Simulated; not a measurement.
Computed results, one entry a study.

**How cost and error scale: bare YSe nanowire along [001] (144 atoms) repeated**

The cell holds 144 atoms: 72 Y and 72 Se. Its edges and angles: a = 23.258 Å, b = 23.258 Å, c = 11.406 Å, α = 90.0°, β = 90.0°, γ = 90.0°. It derives from YSe (rock-salt). square section of size parameter 8.03 A cut from rock-salt YSe (a = 5.703 A) along [001], 2 periods, 9 A of vacuum; not relaxed, displaced by a Gaussian of 0.02 A. Vacuum lies along a and b. The structure's axis is c.

```
method                      : Kohn-Sham DFT, r2SCAN, PAW (set soft_2), plane waves (and 1 further level or step)
program                     : unnamed code
settings of one run         : cutoff 500 eV, 1×1×3 k-mesh, Gaussian occupations, smearing width 0.05 eV, threads 5, outputs asked (dos, eigenvalues, forces, populations), repeats 1×1×1, PAW set soft 2
cost                        : 7 runs, 15 min in all on 1 × NVIDIA H100 80GB HBM3 with 5 threads of AMD EPYC 7R13 (Zen 3), shared host (the runs of this entry)
notes                       : The program’s warnings: device shed. Each time is a single run, so ratios and crossover are rough. The bases also began from different starting densities. 21 levels are partly filled, by over 2 % (on the run’s k-points): no clear gap opens at this level. Levels of broken or missing bonds inside a gap of the host would look the same. The geometry was built by rule, was displaced at random and isn’t relaxed at this level: its force components are 0.50 eV/Å r.m.s. Beside vacuum, support functions can miss their usual error bounds without a warning.
free energy per atom        : -4670.6699 eV/atom
r.m.s. force component      : 0.4963 eV/Å
wall time of the 7 DFT runs : 15 min
```

Repeating the cell at Γ samples more k-points: in plane waves the energy difference from the dense mesh goes from -15.1 meV/atom at 144 atoms to -5.46 at 288, and the force difference from 69 to 58 meV/Å. With plane waves, the time grows as the 1.8 power of the atom count between the two largest sizes, 144 and 288 atoms.

[Logs are printed without paths, hosts, clocks, repeated set-up lines and the standing remarks that a program may print on its own settings, such as how far it seeks lower states.]

[Hosts, paths, dates, database ids (printed as entryN), source tags and the programs' standing remarks are cut or masked in the printed files.]
